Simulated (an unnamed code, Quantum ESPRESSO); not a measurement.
# TiO2 (001), anatase: a film clamped to its substrate

A thin film takes the in-plane lattice of its substrate and is free along the normal. How do the free axis and the stress follow the misfit? The strained cell has c along the film normal; unstrained it is a = 3.7696 Å, b = 3.7696 Å, c = 9.5577 Å, α = 90.00°, β = 90.00°, γ = 90.00°, with 12 atoms.

Calculated with the unnamed code, PBEsol, PAW files of the set soft_1, cutoff 600 eV, Fermi–Dirac smearing 0.02 eV, k-mesh 7×7×3, no spin polarisation, no spin-orbit coupling.

Relaxed positions at 0 %:

```csv
atom,x,y,z
Ti,0.0000,0.0000,0.0000
Ti,0.0000,0.5000,0.2500
Ti,0.5000,0.5000,0.5000
Ti,0.5000,0.0000,0.7500
O,0.0000,0.0000,0.2074
O,0.0000,0.5000,0.4574
O,0.0000,0.5000,0.0426
O,0.0000,0.0000,0.7926
O,0.5000,0.5000,0.7074
O,0.5000,0.0000,0.9574
O,0.5000,0.0000,0.5426
O,0.5000,0.5000,0.2926
```

| ε∥ (%) | a (Å) | c (Å) | ε⊥ (%) | σ (GPa, tension positive) |
| --- | --- | --- | --- | --- |
| −3 | 3.6565 | 10.0433 | 5.081 | −8.02 |
| −2 | 3.6942 | 9.8738 | 3.307 | −5.41 |
| −1 | 3.7319 | 9.7102 | 1.595 | −2.76 |
| 0 | 3.7696 | 9.5577 | 0.000 | 0.01 |
| 1 | 3.8073 | 9.4163 | −1.479 | 2.85 |
| 3 | 3.8826 | 9.1820 | −3.931 | 8.75 |

**Question.** A film of this kind shows the reflection with d = c/4 at 2θ = 38.735° (Cu Kα1, λ = 1.5406 Å). What are its in-plane strain and stress?

Least squares with y = y0 + y1 ε + y2 ε² (ε in %) gives ε⊥ = 0.002 + (−1.5086) ε + (0.0643) ε² and σ = 0.01 + (2.795) ε + (0.040) ε² GPa. The linear terms put the ratio of free to applied strain at −1.509 and the biaxial modulus at 279 GPa.

Bragg's law gives c = 4λ/(2 sin θ) = 9.2912 Å, so ε⊥ = −2.788 %. Solving the quadratic for the root near zero gives ε∥ = 2.02 % and σ = 5.83 GPa. The run was made at +2 % and its stress is 5.80 GPa.

With c as the unique axis, zero normal stress gives ε⊥/ε∥ = −2C13/C33 for relaxed atoms, so 2C13/C33 is about 1.51.

The positive ε² term means that the crystal stiffens in tension.

The same fit over all rows at other levels or in other programs gives the strain ratio = −1.513 with PBEsol (Quantum ESPRESSO, GBRV) and −1.492 with PBEsol (Quantum ESPRESSO, PseudoDojo).

Wall times in the study that this comes from, which may hold more runs than are used here (PBEsol, TiO2), on shared hosts:

| program | run | atoms | k-mesh | cutoff | hardware | runs | wall time |
| --- | --- | --- | --- | --- | --- | --- | --- |
| unnamed code | cell relaxation and bands | 12 | 7×7×3 | 600 eV | 4 threads of Arm Neoverse V2 | 7 | 15 to 28 s each |
| unnamed code | cell relaxation | 6 | 10×10×10 | 600 eV | 4 threads of Arm Neoverse V2 | 1 | 21 s |

[Logs are printed without paths, hosts, clocks, repeated set-up lines and the standing remarks that a program may print on its own settings, such as how far it seeks lower states.]

[This study's Quantum ESPRESSO runs used version 7.5.]
